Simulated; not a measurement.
# SiSe2 (model structure): what the settings do to the optical spectrum

Aim: to see which settings the spectrum of SiSe2 (model structure) depends on, and what each costs. The structure is a model built here, which may or may not match a known phase.

Method: DFT, PBE, plane-wave PAW, default files, scalar-relativistic, independent-particle optical response without local fields.

## 1. Set-up

The cell holds 3 atoms: 2 Se and 1 Si. Its edges and angles: a = 3.558 Å, b = 3.558 Å, c = 29.505 Å, α = 90.0°, β = 90.0°, γ = 120.0°. All Sn replaced by Si in a single layer of SnSe2. Vacuum lies along c. The height across the vacuum is the one that the program set for its solve, not the one typed.

## 2. Relaxation

The structure was built or cut out here, so it is relaxed before any spectrum is computed.

This step: DFT, PBE, plane-wave PAW, default files, scalar-relativistic, relaxation.

Input file input.yaml:

```yaml
crystal:
  lattice:
    - [3.55760369, 0.0, 0.0]
    - [-1.77880185, 3.08097517, 0.0]
    - [0.0, 0.0, 19.055728]
  atoms:
    - { symbol: Se, position: [0.33333333, 0.66666667, 0.42515242] }
    - { symbol: Se, position: [0.66666667, 0.33333333, 0.57484758] }
    - { symbol: Si, position: [0.0, 0.0, 0.5] }
  periodic: [true, true, false]
kpoints:
  mp_grid: { grid: [9, 9, 1] }
scf:
  occupations: { method: fermi_dirac, width: 0.05 }
hamiltonian:
  xc: pbe
  pseudopotentials: { kind: paw }
output:
  forces: true
  stress: true
relax:
  f_tol: 0.02
  max_steps: 50
  cell: {}
```

Started as:

```
$ dft run input.yaml --threads 4 --pin off --max-ram 8192MiB --backend cpu --events-out ev --progress --plain --runs-dir out
```

Numbers of over 12 decimals in the logs are rounded to 6 here.

The log of the run:

```text
[...]
F+E_penalty+E_count = -11574.96273313 eV   max|allowed force component| = 4.139e-4 eV/Å   (the final SCF, on the basis selected at the relaxed cell)
  cell:  # Å, volume = 314.4604 Å³
    - [3.508077, 2.846564065868593e-9, 0]
    - [-1.754039, 3.038084, 0]
    - [0, 0, 29.505101]
  atoms:
    - { symbol: Se, position: [0.333333, 0.666667, 0.274234] }
    - { symbol: Se, position: [0.666667, 0.333333, 0.371611] }
    - { symbol: Si, position: [0, 0, 0.322923] }
[key lines of the parts left out:]
SCF converged after 6 iterations
Free energy (F): -11574.962733 eV
Fermi energy:    -5.377149 eV
P = ½ c Tr σ = -0.0006 N/m
```

Wall time 6.1 s (4 threads of Arm Neoverse V2, shared host); peak memory 0.59 GiB.

With the open boundary the program solves in a cell lengthened to 29.5 Å along the normal; volumes below are of that cell.

Step by step:

```csv
step,energy less that of the first step (eV),largest force component (eV/Å),volume (Å³)
1,0.0000,0.0013,323.40
2,-0.0080,0.2915,313.42
3,0.0170,0.5798,308.12
4,-0.0147,0.0084,314.79
5,-0.0148,0.0004,314.46
6*,-0.0146,0.0004,314.46
```

Relaxation steps marked * repeat the geometry before them on a plane-wave basis chosen anew for their cell, so energy and pressure can jump there. Relaxation step 3 was tried and not accepted.

The run keeps the 12 symmetry operations that it works with, so distortions that break them were not tested.

```csv
cell as run,before,after,change
a (Å),3.558,3.508,-1.4 %
b (Å),3.558,3.508,-1.4 %
```

The atoms that moved most (Å, along periodic axes as changes of fractional coordinates times the final cell, across vacuum about the mean position):

```csv
atom,dx,dy,dz,length
Se2,0.000,0.000,0.010,0.010
Se1,0.000,0.000,-0.010,0.010
```

The relaxed structure:

```
Se Si
1.0
     3.50808    0.00000    0.00000
    -1.75404    3.03808    0.00000
     0.00000    0.00000   29.50510
Se Si
2 1
Direct
  0.33333 0.66667 0.27423
  0.66667 0.33333 0.37161
  0.00000 0.00000 0.32292
```

The relaxation ends with a largest force component of 4.1e-4 eV/Å.

## 3. Spectrum

The spectrum is a sum over vertical transitions between filled and empty bands at the fixed density, so many empty bands are needed.

This step: DFT, PBE, plane-wave PAW, default files, scalar-relativistic, independent-particle optical response without local fields.

Input file input.yaml:

```yaml
crystal:
  lattice:
    - [3.5080771663, 2.8e-09, 0.0]
    - [-1.7540385856, 3.0380839431, 0.0]
    - [0.0, 0.0, 17.87]
  atoms:
    - { symbol: Se, position: [0.3333333333, 0.6666666667, 0.4196111116] }
    - { symbol: Se, position: [0.6666666667, 0.3333333333, 0.5803888884] }
    - { symbol: Si, position: [0.0, 0.0, 0.5] }
kpoints:
  mp_grid: { grid: [9, 9, 1] }
scf:
  occupations: { method: fixed }
hamiltonian:
  xc: pbe
  pseudopotentials: { kind: paw }
output:
  optics:
    e_range: [0, 20]
    de: 0.05
    sigma: 0.05
    nscf_kmesh: { grid: [15, 15, 1] }
    bands: { spectra_wanted_up_to: 20 }
```

The log of the run:

```text
[...]
Crystal: 3 atoms, lattice volume = 190.455 Å³
Basis set: ecut = 420 eV, 3725 PW (Γ)
Bands: 22, of which v1, the nominal top of the filled ones, is band 18 counted from 1 (17 counted from 0)
[...]
k-points: 12 of 81
[...]
SCF 1 converged in 9 iterations: F = -11574.962720 eV  dr2 = 1.00e-12
[...]
SCF converged after 9 iterations
Free energy (F): -11574.962720 eV
[...]
Fermi energy:    -1.043817 eV
[...]
(head of the table of spectra)
# eps_inf(xx yy zz) = 4.640406 4.640406 3.134729
# eps_inf_bands = all
# eps_inf_summed_bands(xx yy zz) = 4.630773 4.630773 3.125000
# eps_inf_completed(xx yy zz) = 4.640406 4.640406 3.134729
# k_sum = mesh_cells
# eps2_relative_error = 0.0010
# eps_inf_relative_error = 0.0038
# f_sum_n_eff(xx yy zz) = 16.225076 16.225076 16.189518 of n_electrons = 36.000000
# f_sum_n_eff_momentum_only(xx yy zz) = 16.737069 16.737069 16.612942
# n_bands = 79
# n_bands_set_by = photon_energy
# valid_up_to_ev = 25.815956
# evaluated_top_ev = 76.450000
# all_electron_strengths = true
# band_completion = completed
# lanczos_steps = 5
# wanted_up_to_ev = 20.000000
# change_inside_cells = 0.0001 (estimated)
```

Wall time 17 s (4 threads); peak memory 1.1 GiB.

Numbers from this step:

```
static polarisability along x                         : 5.177 Å
onset (0.5 % absorbance, or the direct gap if higher) : 1.357 eV
strongest absorbance peak                             : 4.900 eV
peak absorbance                                       : 30.12 %
least direct gap on the mesh                          : 1.108 eV
bands summed                                          : 79
spectra valid up to                                   : 25.82 eV
program's estimate of the k-sum error in Im epsilon   : 0.1 %
electrons in the f-sum                                : 16.23
```

The absorbance of the free sheet, E ∥ x or y has structure finer than the step of the table below, so its rows give means over 1 eV, whole bins alone (the curve runs from 0 to 20 eV). Peaks (eV: height): 3.0: 8.34, 4.1: 24.7, 4.9: 30.1, 6.7: 18.9, 7.8: 13.2.

Absorbance of the free sheet, E ∥ x or y against photon energy; means over each step:

```csv
photon energy (eV),"absorbance of the free sheet, E ∥ x or y (%)"
1,0.161
2,1.45
3,6.30
4,18.2
5,20.3
6,17.8
7,12.3
8,10.8
9,8.52
10,4.84
11,4.35
12,4.71
13,3.83
14,3.74
15,2.41
16,2.22
17,1.96
18,1.80
19,1.63
```

## 4. Settings drawn wide

A setting or two is moved away from the usual value to see whether the spectrum cares.

Changes to input.yaml since step 3:

```diff
@@ -12,3 +12,4 @@
 scf:
-  occupations: { method: fixed }
+  occupations: { method: fermi_dirac, width: 0.1 }
+  convergence: { dr2_threshold: 1.0e-11 }
 hamiltonian:
```

The log of the run:

```text
[...]
Crystal: 3 atoms, lattice volume = 190.455 Å³
Basis set: ecut = 420 eV, 3725 PW (Γ)
Bands: 22, of which v1, the nominal top of the filled ones, is band 18 counted from 1 (17 counted from 0)
[...]
k-points: 12 of 81
[...]
SCF 1 converged in 9 iterations: F = -11574.964708 eV  dr2 = 4.96e-13
[...]
SCF converged after 9 iterations
Free energy (F): -11574.964708 eV
[...]
Fermi energy:    -0.741836 eV
[...]
(head of the table of spectra)
# eps_inf(xx yy zz) = 4.637194 4.637194 3.133378
# eps_inf_bands = all
# eps_inf_summed_bands(xx yy zz) = 4.628331 4.628331 3.124443
# eps_inf_completed(xx yy zz) = 4.637194 4.637194 3.133378
# k_sum = mesh_cells
# eps2_relative_error = 0.0010
# eps_inf_relative_error = 0.0038
# smearing_carriers = left_out (output.optics.smearing_carriers)
# f_sum_n_eff(xx yy zz) = 16.437092 16.437092 16.402013 of n_electrons = 36.000000
# f_sum_n_eff_momentum_only(xx yy zz) = 16.836454 16.836454 16.712484
# n_bands = 89
# n_bands_set_by = photon_energy
# valid_up_to_ev = 28.788896
# evaluated_top_ev = 80.450000
# all_electron_strengths = true
# band_completion = completed
# lanczos_steps = 4
# wanted_up_to_ev = 20.000000
# change_inside_cells = 0.0001 (estimated)
```

Elapsed: 21 s, on 4 threads; peak memory 1.1 GiB.

Read-outs, printed or worked out from the files:

* static polarisability along x: 5.172 Å
* onset (0.5 % absorbance, or the direct gap if higher): 1.359 eV
* strongest absorbance peak: 4.902 eV
* peak absorbance: 30.14 %
* least direct gap on the mesh: 1.110 eV
* bands summed: 89
* spectra valid up to: 28.79 eV
* electrons in the f-sum: 16.44

The absorbance of the free sheet has structure finer than the step of the table below, so its rows give means over 0.5 eV, whole bins alone (the curve runs from 0 to 20 eV). Peaks (eV: height): base run 3.05: 8.34, 4.10: 24.7, 4.90: 30.1, 6.70: 18.9, 7.75: 13.2; settings drawn wide 3.05: 8.35, 4.10: 24.7, 4.90: 30.1, 6.70: 18.9, 7.75: 13.3.

The runs together. Table of absorbance of the free sheet by photon energy; means over each step:

```csv
photon energy (eV),base run (%),settings drawn wide (%)
0.5,0,0
1.0,0.0660,0.0644
1.5,0.692,0.689
2.0,1.61,1.61
2.5,2.47,2.46
3.0,5.84,5.84
3.5,13.1,13.0
4.0,21.2,21.2
4.5,15.7,15.7
5.0,22.8,22.8
5.5,18.4,18.4
6.0,19.0,19.0
6.5,16.4,16.4
7.0,11.7,11.8
7.5,10.4,10.3
8.0,10.7,10.8
8.5,9.68,9.68
9.0,8.56,8.56
9.5,6.61,6.62
10.0,4.64,4.65
10.5,3.87,3.87
11.0,4.55,4.55
11.5,4.73,4.73
12.0,4.74,4.74
12.5,4.22,4.22
13.0,3.75,3.75
13.5,3.79,3.79
14.0,3.98,3.98
14.5,3.13,3.13
15.0,2.25,2.26
15.5,2.22,2.22
16.0,2.33,2.33
16.5,2.09,2.09
17.0,1.96,1.96
17.5,1.82,1.82
18.0,1.79,1.79
18.5,1.75,1.75
19.0,1.65,1.65
19.5,1.44,1.44
```

The static polarisability hardly moves (5.177 to 5.172 Å), the least direct gap stays at 1.11 eV, the onset stays at 1.36 eV and the strongest peak stays at 4.90 eV, at about the same cost.

## 5. Sum at the mesh points, 15×15×1

Without k·p interpolation the sum runs over the mesh points alone, as most programs do it; it is cheaper and noisier.

Changes to input.yaml since step 4:

```diff
@@ -12,4 +12,3 @@
 scf:
-  occupations: { method: fermi_dirac, width: 0.1 }
-  convergence: { dr2_threshold: 1.0e-11 }
+  occupations: { method: fixed }
 hamiltonian:
@@ -23,2 +22,3 @@
     nscf_kmesh: { grid: [15, 15, 1] }
+    kdotp_interpolation: "off"
     bands: { spectra_wanted_up_to: 20 }
```

The log of the run:

```text
[...]
Crystal: 3 atoms, lattice volume = 190.455 Å³
Basis set: ecut = 420 eV, 3725 PW (Γ)
Bands: 22, of which v1, the nominal top of the filled ones, is band 18 counted from 1 (17 counted from 0)
[...]
k-points: 12 of 81
[...]
SCF 1 converged in 9 iterations: F = -11574.962720 eV  dr2 = 1.00e-12
[...]
SCF converged after 9 iterations
Free energy (F): -11574.962720 eV
[...]
Fermi energy:    -1.043817 eV
[...]
(head of the table of spectra)
# eps_inf(xx yy zz) = 4.658461 4.658461 3.134549
# eps_inf_bands = all
# eps_inf_summed_bands(xx yy zz) = 4.648847 4.648847 3.124839
# eps_inf_completed(xx yy zz) = 4.658461 4.658461 3.134549
# k_sum = mesh_points (output.optics.kdotp_interpolation: off)
# eps_inf_relative_error = 0.0061
# f_sum_n_eff(xx yy zz) = 16.213308 16.213308 16.179231 of n_electrons = 36.000000
# f_sum_n_eff_momentum_only(xx yy zz) = 16.744371 16.744371 16.614537
# n_bands = 79
# n_bands_set_by = photon_energy
# valid_up_to_ev = 25.815956
# evaluated_top_ev = 76.400000
# all_electron_strengths = true
# band_completion = completed
# lanczos_steps = 6
# wanted_up_to_ev = 20.000000
```

Wall time 8 s (4 threads); peak memory 0.64 GiB.

Read-outs, printed or worked out from the files:

- static polarisability along x: 5.203 Å
- least direct gap on the mesh: 1.108 eV
- bands summed: 79
- spectra valid up to: 25.82 eV
- electrons in the f-sum: 16.21

The sum runs over mesh points 0.14 Å⁻¹ apart with no interpolation, so peaks are partly noise of the mesh and static values carry its error.

The absorbance of the free sheet has structure finer than the step of the table below, so its rows give means over 0.5 eV, whole bins alone (the curve runs from 0 to 20 eV). Peaks (eV: height): base run 3.05: 8.34, 4.10: 24.7, 4.90: 30.1, 6.70: 18.9, 7.75: 13.2; sum at the mesh points, 15×15×1 3.50: 23.6, 4.00: 27.5, 4.70: 23.1, 4.85: 31.3, 5.35: 38.5, 5.70: 23.3, 6.10: 23.0.

The runs together. Table of absorbance of the free sheet by photon energy; means over each step:

```csv
photon energy (eV),base run (%),"sum at the mesh points, 15×15×1 (%)"
0.5,0,0
1.0,0.0660,0.109
1.5,0.692,0.820
2.0,1.61,1.15
2.5,2.47,3.22
3.0,5.84,4.54
3.5,13.1,12.3
4.0,21.2,21.3
4.5,15.7,17.5
5.0,22.8,17.2
5.5,18.4,21.1
6.0,19.0,17.7
6.5,16.4,14.9
7.0,11.7,13.2
7.5,10.4,9.55
8.0,10.7,11.2
8.5,9.68,8.86
9.0,8.56,8.87
9.5,6.61,6.20
10.0,4.64,4.94
10.5,3.87,3.70
11.0,4.55,4.58
11.5,4.73,4.23
12.0,4.74,5.40
12.5,4.22,3.93
13.0,3.75,3.75
13.5,3.79,3.85
14.0,3.98,3.83
14.5,3.13,3.18
15.0,2.25,2.19
15.5,2.22,2.40
16.0,2.33,2.09
16.5,2.09,2.23
17.0,1.96,2.01
17.5,1.82,1.78
18.0,1.79,1.77
18.5,1.75,1.77
19.0,1.65,1.57
19.5,1.44,1.51
```

The static polarisability goes from 5.18 to 5.20 Å and the least direct gap stays at 1.11 eV, in 48 % of the base run's time.

## 6. Runs side by side

Times are for 4 threads of Arm Neoverse V2, shared host. Results by setting:

```csv
no.,run,static polarisability along x (Å),least direct gap on the mesh (eV),time,memory (GiB)
1,spectrum,5.177,1.108,17 s,1.1
2,settings drawn wide,5.172,1.110,21 s,1.1
3,"sum at the mesh points, 15×15×1 (k not converged)",5.203,1.108,8 s,0.64
```

## 7. Outcome

- static polarisability along x: 5.18 Å
- onset (0.5 % absorbance, or the direct gap if higher): 1.36 eV
- strongest absorbance peak: 4.90 eV
- peak absorbance: 30.1 %

What this shows: The static polarisability changes by under 1 % in “sum at the mesh points, 15×15×1” and “settings drawn wide”. In the base run the highest peak of the absorbance is 30.1 % of normally incident light, at 4.90 eV (E ∥ x, up to 20 eV). Excitons and phonon-assisted transitions are missing, and so are local fields; PBE gaps are as a rule too small, which pulls the onset down and the polarisability up. In the base run ε includes the program's bounded estimate of what the bands above those summed add. In the base run the cell is 17.9 Å high, and the in-plane polarisability is (ε − 1) times that height over 4π; a run in another cell uses its own height.

[Logs are printed without paths, hosts, clocks, repeated set-up lines and the standing remarks that a program may print on its own settings, such as how far it seeks lower states.]

[Hosts, paths, dates, database ids (printed as entryN), source tags and the programs' standing remarks are cut or masked in the printed files.]
